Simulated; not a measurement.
**Bands, cutoff and cost in G0W0 for Bi2Se3 (R-3m)**

Aim: see how the G0W0 gap of Bi2Se3 (R-3m) on PBE moves with empty bands and screening cutoff, and what each rung costs.

Calculated with an electronic-structure code; G0W0 on PBE, plane waves, PAW.

**1. Starting point**

The structure is trigonal, space group R-3m (No. 166). The conventional cell has a = 4.191 Å, b = 4.191 Å, c = 29.929 Å, α = 90.00°, β = 90.00°, γ = 120.00°. Nearest to Bi lie 6 Se at 2.89 to 3.11 Å. Se has 6 Bi at 3.11 Å nearest. Nearest to Se lie 3 Bi at 2.89 Å. Farther neighbours and most contacts between anions are not listed.

Coordinates:

```cif
data_structure
_symmetry_space_group_name_H-M 'P 1'
_symmetry_Int_Tables_number 1
_cell_length_a 10.2655
_cell_length_b 10.2655
_cell_length_c 10.2655
_cell_angle_alpha 23.559
_cell_angle_beta 23.559
_cell_angle_gamma 23.559
_cell_volume 151.78
loop_
_atom_site_label
_atom_site_type_symbol
_atom_site_fract_x
_atom_site_fract_y
_atom_site_fract_z
_atom_site_occupancy
Bi1 Bi 0.39843 0.39843 0.39843 1
Bi2 Bi 0.60157 0.60157 0.60157 1
Se3 Se 0.00000 0.00000 0.00000 1
Se4 Se 0.21571 0.21571 0.21571 1
Se5 Se 0.78429 0.78429 0.78429 1
```

The cell and positions are those that the Materials Project relaxed with its own functionals (PBE, PBE+U or r2SCAN), kept fixed. Spin-orbit coupling is left out unless a step names it. The default PAW set here is soft_2. Its files were made with PBE.

**2. 172 empty bands, screening to 63 eV**

Now the one-shot GW correction: screening in the RPA, then the self-energy of the levels asked for.

Contents of input.yaml:

```yaml
crystal:
  lattice:
    - [2.0956832629, 1.209943296, 9.9762290674]
    - [-2.0956832629, 1.209943296, 9.9762290674]
    - [0.0, -2.419886592, 9.9762290674]
  atoms:
    - { symbol: Bi, position: [0.398435, 0.398435, 0.398435] }
    - { symbol: Bi, position: [0.601565, 0.601565, 0.601565] }
    - { symbol: Se, position: [0.0, 0.0, 0.0] }
    - { symbol: Se, position: [0.215715, 0.215715, 0.215715] }
    - { symbol: Se, position: [0.784285, 0.784285, 0.784285] }
kpoints:
  mp_grid: { grid: [6, 6, 6] }
hamiltonian:
  xc: pbe
scf:
  occupations: { method: fixed }
gw:
  n_empty_bands: 172
  ecut_chi: 63
  qp_bands: [v2, c2]
  qp_kpoints: band_edges
  screening: { model: contour_deformation }
```

Command:

```bash
dft run input.yaml --threads 3 --pin off --max-ram 92160MiB --backend cuda --events-out ev --progress --plain --runs-dir out --devices 1 --max-vram 13GiB  # rebuilt from the run's record
```

Numbers of over 12 decimals in the logs are rounded to 6 here.

Output:

```text
GPUs: using 1 of 1 available (devices: 1).
Engine: dft, x86_64-unknown-linux-gnu
Pseudopotentials: kind: paw
Pseudopotential: Bi, paw, valence charge 15, recommended cutoff 420 eV (normal), Bi.paw
Pseudopotential: Se, paw, valence charge 16, recommended cutoff 420 eV (normal), Se.paw
Functional definition: PBE
  parameter kappa = 0.804
  parameter beta = 0.066725
  exchange = pbe_x(kappa = kappa, mu = beta*pi^2/3)
  correlation = pbe_c(beta = beta)
device memory: the entry about to start is reckoned to put 3.8 GiB on a device that reports 41.1 GiB free (of which the cap on the GPU budget leaves the run 13.0 GiB)
GPU FFT provider: cuFFT
GPU libraries: cuBLAS 13.8.2, cuFFT 12.4.0, cuSOLVER 12.3.4
Crystal: 5 atoms, lattice volume = 151.778 Å³
Basis set: ecut = 420 eV, 2901 PW (Γ)
Bands: 47, of which v1, the nominal top of the filled ones, is band 39 counted from 1 (38 counted from 0)
Symmetry: 12 space group operations
Space group: R-3m (ITA 166), of the structure as read, at distance tolerance 5.3e-5 Å
k-points: 32 of 216
Non-local potential: Bi, projectors of the file, l = 0: 2, l = 1: 2, l = 2: 2, l = 3: 2
Non-local potential: Se, projectors of the file, l = 0: 2, l = 1: 2, l = 2: 3, l = 3: 1
PAW form: soft (Blöchl's): semilocal exchange-correlation on the pseudo side does not see the compensation charge
PAW one-centre angular grid: Bi, 590 points (default); XC on 64 Gauss nodes
PAW one-centre angular grid: Se, 590 points (default); XC on 64 Gauss nodes
Initial density: superposition of atomic densities (neutral atoms: chi_scale 0, normalization atom), corrected by the library's trained network
Initial wavefunctions: pseudopotential atomic-orbital guess
GPU buffer pool allocated for 373248 grid points (all kernels)
GPU transforms: local potential and band sums: pruned to the plane-wave sphere, on 72×72×72
Functional: x = pbe(κ = 0.804, μ = 0.219515), c = pbe(β = 0.066725)
SCF iter   1: F=—  HF=-41202.284695 eV  |F-HF|=—  |Δ(HF+E_count)|=         —  Δρ=1.16e-3  dr2=3.62e-3  ethr=1.77e-3  ⟨swp⟩=5.0  Hψ=5096  notcnv=0  defer=178
preconditioner: auto → Resta (q_TF=auto, 2.442 Å⁻¹)  ε∞=4.0  [insulator: Δε(μ)=0.433 eV  Ē_g=9.185 eV  n_scr=42 (ndim 8)  ℏωp=15.9 eV  f_vac=0.065  ε∞_Penn≈4.0]
SCF iter   2: F=—  HF=-41202.284459 eV  |F-HF|=—  |Δ(HF+E_count)|=   2.36e-4  Δρ=5.79e-4  dr2=6.61e-4  ethr=4.64e-6  ⟨swp⟩=2.4  Hψ=3108  notcnv=0  defer=188
SCF iter   3: F=—  HF=-41202.284634 eV  |F-HF|=—  |Δ(HF+E_count)|=   1.75e-4  Δρ=2.85e-4  dr2=2.04e-4  ethr=8.48e-7  ⟨swp⟩=2.0  Hψ=1714  notcnv=0  defer=188
SCF iter   4: F=—  HF=-41202.284731 eV  |F-HF|=—  |Δ(HF+E_count)|=   9.72e-5  Δρ=9.79e-5  dr2=2.62e-5  ethr=2.61e-7  ⟨swp⟩=2.8  Hψ=2390  notcnv=0  defer=166
SCF iter   5: F=—  HF=-41202.284749 eV  |F-HF|=—  |Δ(HF+E_count)|=   1.75e-5  Δρ=3.44e-5  dr2=2.96e-6  ethr=3.36e-8  ⟨swp⟩=2.0  Hψ=2624  notcnv=0  defer=128
SCF iter   6: F=—  HF=-41202.284751 eV  |F-HF|=—  |Δ(HF+E_count)|=   2.01e-6  Δρ=1.52e-5  dr2=5.77e-7  ethr=3.80e-9  ⟨swp⟩=2.0  Hψ=2624  notcnv=0  defer=128
SCF iter   7: F=-41202.284752 eV  HF=-41202.284752 eV  |F-HF|=2.16e-8  |Δ(HF+E_count)|=   6.55e-7  Δρ=5.33e-6  dr2=6.24e-8  ethr=1.28e-10  ⟨swp⟩=10.0  Hψ=7412  notcnv=0
SCF 1 converged in 7 iterations: F = -41202.284752 eV  dr2 = 6.24e-8
  greatest PAW one-centre occupation: 1.000 electrons in one spin orbital (limit 2), on the Se atom at site 4 (counted from 0), in its partial waves of l = 2
device memory: the entry about to start is reckoned to put 3.8 GiB (of the 4.1 GiB reckoned in all, the device holds 0.3 GiB already) on a device that reports 41.6 GiB free (of which the cap on the GPU budget leaves the run 12.7 GiB)
NSCF: frozen V_eff on 32 k-points, pencils in batches of 32, up to order 188
the band table was solved once the SCF had ended and its energy, with any forces and stress, was formed, with the checks that follow a solve (6382 applications of the Hamiltonian). They found nothing against the state; the energy, forces and stress were not computed again (output.eigenvalues in the input reference)
device memory: the entry about to start is reckoned to put 4.4 GiB on a device that reports 41.4 GiB free (of which the cap on the GPU budget leaves the run 13.0 GiB)
NSCF: frozen V_eff on 32 k-points
G₀W₀ screening: q 1/32
[... further progress lines ...]
device memory: the entry about to start is reckoned to put 1.4 GiB on a device that reports 57.3 GiB free (of which the cap on the GPU budget leaves the run 13.0 GiB)
NSCF: frozen V_eff on 1 k-points
device memory: the entry about to start is reckoned to put 1.4 GiB on a device that reports 57.3 GiB free (of which the cap on the GPU budget leaves the run 13.0 GiB)
NSCF: frozen V_eff on 1 k-points
device memory: the entry about to start is reckoned to put 1.4 GiB on a device that reports 57.3 GiB free (of which the cap on the GPU budget leaves the run 13.0 GiB)
NSCF: frozen V_eff on 1 k-points
SCF converged after 7 iterations
Free energy (F): -41202.284752 eV
Harris-Foulkes:  -41202.284752 eV  (|F-HF|=2.16e-8)
Internal energy: -41202.284752 eV  (E = F + TS)
E sigma→0 (E₀):  -41202.284752 eV
Fermi energy:    7.875448 eV
--- Per-component energies (eV) ---
  E_band       = -1409.190287
  E_kinetic    = 954.840554
  E_local      = -10860.073018  (includes V_loc(G=0)·N_el)
  E_nonlocal   = -663.280417
  E_hartree    = 4828.663511
  E_xc         = -615.464068
  E_vxc        = -582.783231  (∫ρ·V_xc dr)
  E_paw        = -27059.392208  (= ΣΔE_a)
  E_vpaw       = 84.777172  (= ΣTr[D̂ρ^β])
  E_aug_tail   = -0.002608  (compensation charges beyond the density's cutoff)
  E_ewald      = -7787.576498
  E_smearing   = -0.000000  (= −TS)
  E_closure    = 0.000000  (closes the sum)
  Σ components = -41202.284752   (vs F -41202.284752, Δ=0.00e0)
--- Band table (eV; the first three rows and the last of 32) ---
  k-point 0: bands = [... 35 lower, 6.4116, 6.9281, 6.9281, 7.8754, 8.3139, 9.5518, 9.5518, 10.1543, ... 4 higher]
  k-point 1: bands = [... 35 lower, 6.8350, 6.8932, 7.0242, 7.3759, 9.3294, 9.8417, 10.0751, 10.2382, ... 4 higher]
  k-point 2: bands = [... 35 lower, 5.8698, 6.6944, 6.8973, 7.4194, 9.1078, 10.1953, 10.3873, 11.0504, ... 4 higher]
  k-point 31: bands = [... 35 lower, 6.6326, 6.8312, 6.8312, 7.5356, 8.5857, 9.7223, 9.7223, 10.0863, ... 4 higher]
--- G₀W₀: contour deformation, 7 samples at zero and on the imaginary axis and 2 off it, 216 q-points, 172 empty bands' worth ---
  eigenvalues of the whole cell's RPA ε∞ on this k-mesh (on a slab, of 1 + 4πα/V) = 12.4233, 18.7257, 18.7257; static W/v taken at q = 0 is 0.033383
  bands read: the sum over 211 bands ends inside a degenerate multiplet in 1 slot, whose members it reads at an even weight; the widest, k=13: bands 211 to 212 (counted from 1) at 1/2 each
  gw.qp_kpoints: band_edges: 19 of 32 stored k-points solved, in 1 pass; an edge of the gap read off the rows below is read off those points alone
    valence top: of the k-points left out ik 11 came nearest to being solved in a further pass, in band 39 (counted from 1, as in the quasiparticle table): it holds the edge there only if its correction is more favourable than any solved in that band by at least 0.553 eV; those differ by 0.089 eV
    conduction bottom: of the k-points left out ik 16 came nearest to being solved in a further pass, in band 40 (counted from 1, as in the quasiparticle table): it holds the edge there only if its correction is more favourable than any solved in that band by at least 0.819 eV; those differ by 0.085 eV
  `?` marks the rows in doubt; gw_qp.tsv's column doubts and the gw_qp event give each row's grounds
    ik  band        ε_KS         Σx   Σc(E_QP)       V_xc       Z   E_QP_lin       E_QP  E_QP is
     0    38      6.9281   -16.8841     1.9892   -14.7600  0.7290     6.7929     6.7932  root
     0    39      7.8754   -16.2991     1.0139   -15.2887  0.7421     7.8790     7.8790  root
     0    40      8.3139    -9.6924    -2.7125   -12.6182  0.7797     8.5273     8.5272  root
     0    41      9.5518   -10.0092    -2.9827   -13.2791  0.7636     9.8397     9.8389  root
     1    38      7.0242   -15.6870     1.4204   -14.1848  0.7318     6.9427     6.9424  root
     1    39      7.3759   -16.7287     1.5913   -15.0830  0.7344     7.3215     7.3216  root
     1    40      9.3294   -10.3187    -2.9626   -13.5674  0.7555     9.6208     9.6154  root
     1    41      9.8417   -10.0671    -3.1414   -13.5194  0.7599    10.1556    10.1527  root
     2    38      6.8973   -16.9178     2.0600   -14.7201  0.7272     6.7593     6.7597  root
     2    39      7.4194   -16.3602     1.3846   -14.9204  0.7394     7.3642     7.3643  root
     2    40      9.1078    -9.7814    -2.9123   -12.9398  0.7659     9.3579     9.3539  root
     2    41     10.1953   -10.2346    -3.1778   -13.7421  0.7522    10.5285    10.5250  root
     3    38      6.8646   -16.8942     2.0604   -14.6891  0.7276     6.7195     6.7199  root
     3    39      7.3716   -16.3680     1.4055   -14.8934  0.7406     7.3024     7.3025  root
     3    40      8.9875    -9.6100    -2.8881   -12.7390  0.7714     9.2285     9.2283  root
     3    41     10.1136   -10.0987    -3.1203   -13.5367  0.7559    10.4317    10.4313  root
     4    38      7.2583   -15.6699     1.2236   -14.3853  0.7318     7.1974     7.1973  root
     4    39      7.4351   -16.7807     1.6183   -15.1080  0.7340     7.3807     7.3808  root
     4    40      9.2688   -10.5839    -2.8576   -13.7330  0.7576     9.5582     9.5603  root
     4    41      9.7488   -10.2252    -3.0589   -13.6038  0.7620    10.0682    10.0685  root
     5    38      7.3509   -16.6966     1.6165   -15.0092  0.7356     7.2800     7.2802  root
     5    39      7.3820   -16.4777     1.4943   -14.9217  0.7391     7.3202     7.3203  root
     5    40      9.5297    -9.9323    -3.0494   -13.2650  0.7645     9.8158     9.8130  root
     5    41      9.8079   -10.3833    -3.0412   -13.7490  0.7563    10.1337    10.1324  root ?
     8    38      7.4055   -16.3332     1.4575   -14.8125  0.7400     7.3422     7.3423  root
[...]
8    41      9.7707   -10.4838    -3.0044   -13.8163  0.7569    10.0993    10.0988  root ?
[...]
15    41     10.1190   -10.2266    -3.1300   -13.6858  0.7551    10.4485    10.4481  root ?
[...]
27    41      9.9323   -10.2533    -3.1048   -13.6808  0.7565    10.2570    10.2550  root ?
[...]
29    38      7.1504   -16.1382     1.5005   -14.5583  0.7344     7.0710     7.0711  root
    29    39      7.7224   -16.5441     1.2997   -15.2237  0.7405     7.7018     7.7018  root
    29    40      8.9612   -10.0371    -2.8676   -13.1753  0.7723     9.2320     9.2318  root
    29    41      9.8812   -10.2730    -3.0624   -13.6563  0.7584    10.2030    10.2022  root
    31    38      6.8312   -16.8147     2.0545   -14.6189  0.7264     6.6894     6.6900  root
    31    39      7.5356   -16.0932     1.2551   -14.7989  0.7379     7.4964     7.4965  root
    31    40      8.5857   -10.1499    -2.6902   -13.0673  0.7629     8.8145     8.8129  root
    31    41      9.7223   -10.1790    -3.0522   -13.5312  0.7575    10.0255    10.0223  root
```

The job ended after 2.3 min (1 × NVIDIA H100 80GB HBM3 (shared by 6 runs) with 3 threads of AMD EPYC 7R13 (Zen 3), shared host; peak memory 1.8 GiB).

This step gave:

```
bands summed                                 : 211
RPA ε∞ on this mesh (eigenvalues)            : 12.42, 18.73, 18.73
plane waves in the screening matrix          : 181
q-points in the mesh                         : 216
G0W0 gap on the mesh                         : 0.6482 eV
k of the valence top                         : 0, 0, 0
k of the conduction bottom                   : 0, 0, 0
starting gap on the mesh                     : 0.4384 eV
Z at the valence top                         : 0.7421
Z at the conduction bottom                   : 0.7797
least direct G0W0 gap on the computed points : 0.6482 eV
```

The gap on the mesh goes from 0.44 eV to 0.65 eV, a correction of +0.21 eV. Between the two edge states, bare exchange in place of the xc potential would open the gap by 3.94 eV, and correlation takes back 3.73 eV.

**3. 487 empty bands, screening to 126 eV**

Bands and screening cutoff are moved together, since each hides the error of the other.

input.yaml: that of step 2 with these lines changed.

```diff
@@ -18,4 +18,4 @@
 gw:
-  n_empty_bands: 172
-  ecut_chi: 63
+  n_empty_bands: 487
+  ecut_chi: 126
   qp_bands: [v2, c2]
```

Output:

```text
GPUs: using 1 of 1 available (devices: 1).
[...]
GPU FFT provider: cuFFT
GPU libraries: cuBLAS 13.8.2, cuFFT 12.4.0, cuSOLVER 12.3.4
Crystal: 5 atoms, lattice volume = 151.778 Å³
Basis set: ecut = 420 eV, 2901 PW (Γ)
Bands: 47, of which v1, the nominal top of the filled ones, is band 39 counted from 1 (38 counted from 0)
Symmetry: 12 space group operations
[...]
k-points: 32 of 216
[...]
GPU buffer pool allocated for 373248 grid points (all kernels)
[...]
SCF iter   1: F=—  HF=-41202.284695 eV  |F-HF|=—  |Δ(HF+E_count)|=         —  Δρ=1.16e-3  dr2=3.62e-3  ethr=1.77e-3  ⟨swp⟩=5.0  Hψ=5096  notcnv=0  defer=178
[...]
SCF iter   7: F=-41202.284752 eV  HF=-41202.284752 eV  |F-HF|=2.16e-8  |Δ(HF+E_count)|=   6.55e-7  Δρ=5.33e-6  dr2=6.24e-8  ethr=1.28e-10  ⟨swp⟩=10.0  Hψ=7412  notcnv=0
SCF 1 converged in 7 iterations: F = -41202.284752 eV  dr2 = 6.24e-8
[...]
NSCF: frozen V_eff on 32 k-points, pencils in batches of 32, up to order 188
[...]
NSCF: frozen V_eff on 32 k-points
G₀W₀ screening: q 1/32
[... further progress lines ...]
[...]
SCF converged after 7 iterations
Free energy (F): -41202.284752 eV
[...]
Internal energy: -41202.284752 eV  (E = F + TS)
E sigma→0 (E₀):  -41202.284752 eV
Fermi energy:    7.875448 eV
[...]
--- Band table (eV; the first three rows and the last of 32) ---
  k-point 0: bands = [... 35 lower, 6.4116, 6.9281, 6.9281, 7.8754, 8.3139, 9.5518, 9.5518, 10.1543, ... 4 higher]
[...]
1    39      7.3759   -16.7287     1.2069   -15.0830  0.7308     6.9600     6.9371  root ?
     1    40      9.3294   -10.3187    -3.2682   -13.5674  0.7531     9.3098     9.3098  root
     1    41      9.8417   -10.0671    -3.4547   -13.5194  0.7574     9.8393     9.8393  root
     2    38      6.8973   -16.9178     1.7501   -14.7201  0.7238     6.4276     6.4497  root
     2    39      7.4194   -16.3602     1.0010   -14.9204  0.7359     7.0034     6.9806  root ?
     2    40      9.1078    -9.7814    -3.1968   -12.9398  0.7639     9.0695     9.0694  root
[...]
3    39      7.3716   -16.3680     1.0351   -14.8934  0.7371     6.9460     6.9321  root ?
[...]
4    38      7.2583   -15.6699     0.8757   -14.3853  0.7284     6.8648     6.8493  root ?
     4    39      7.4351   -16.7807     1.2345   -15.1080  0.7303     7.0189     6.9969  root ?
[...]
5    38      7.3509   -16.6966     1.2472   -15.0092  0.7320     6.9234     6.9109  root ?
     5    39      7.3820   -16.4777     1.1171   -14.9217  0.7356     6.9610     6.9430  root ?
[...]
27    39      7.6617   -16.7342     0.9885   -15.3377  0.7351     7.2658     7.2537  root ?
[...]
28    39      7.4387   -15.9450     0.8473   -14.6610  0.7398     7.0343     7.0020  root ?
[...]
29    38      7.1504   -16.1382     1.1408   -14.5583  0.7312     6.7316     6.7114  root ?
[...]
29    41      9.8812   -10.2730    -3.3784   -13.6563  0.7563     9.8861     9.8861  root
    31    38      6.8312   -16.8147     1.7480   -14.6189  0.7229     6.3638     6.3834  root
    31    39      7.5356   -16.0932     0.8931   -14.7989  0.7347     7.1469     7.1345  root ?
    31    40      8.5857   -10.1499    -2.9809   -13.0673  0.7609     8.5223     8.5222  root
    31    41      9.7223   -10.1790    -3.3589   -13.5312  0.7555     9.7156     9.7156  root
```

Run time: 8.2 min. Hardware: 1 × NVIDIA H100 80GB HBM3 (shared by 6 runs) with 3 threads; peak memory 3.7 GiB.

This step gave:

```yaml
bands_summed: 526
rpa_eps_infinity_on_this_mesh_eigenvalues: 12.41, 18.60, 18.60
plane_waves_in_the_screening_matrix: 475
q_points_in_the_mesh: 216
g0w0_gap_on_the_mesh: 0.7471 eV
k_of_the_valence_top: 0, 0, 0
k_of_the_conduction_bottom: 0, 0, 0
starting_gap_on_the_mesh: 0.4384 eV
z_at_the_valence_top: 0.7382
z_at_the_conduction_bottom: 0.7784
least_direct_g0w0_gap_on_the_computed_points: 0.7471 eV
```

Against the run with 6×6×6 mesh, 172 empty bands, screening to 63 eV, the gap moves by +0.10 eV.

(Part 1 of 2 ends here.)

[Paths, hosts, dates, memory and timing lines, banners, echoed tables and standing remarks are left out of the program output.]

[Logs are printed without paths, hosts, clocks, repeated set-up lines and the standing remarks that a program may print on its own settings, such as how far it seeks lower states.]

[Runs of the session that timed out or met a known fault of the program may be left out.]

[Cells called generated may have been cut or substituted from an entry of the Crystallography Open Database or the Materials Project.]

[Hosts, paths, dates, database ids (printed as entryN), source tags and the programs' standing remarks are cut or masked in the printed files.]
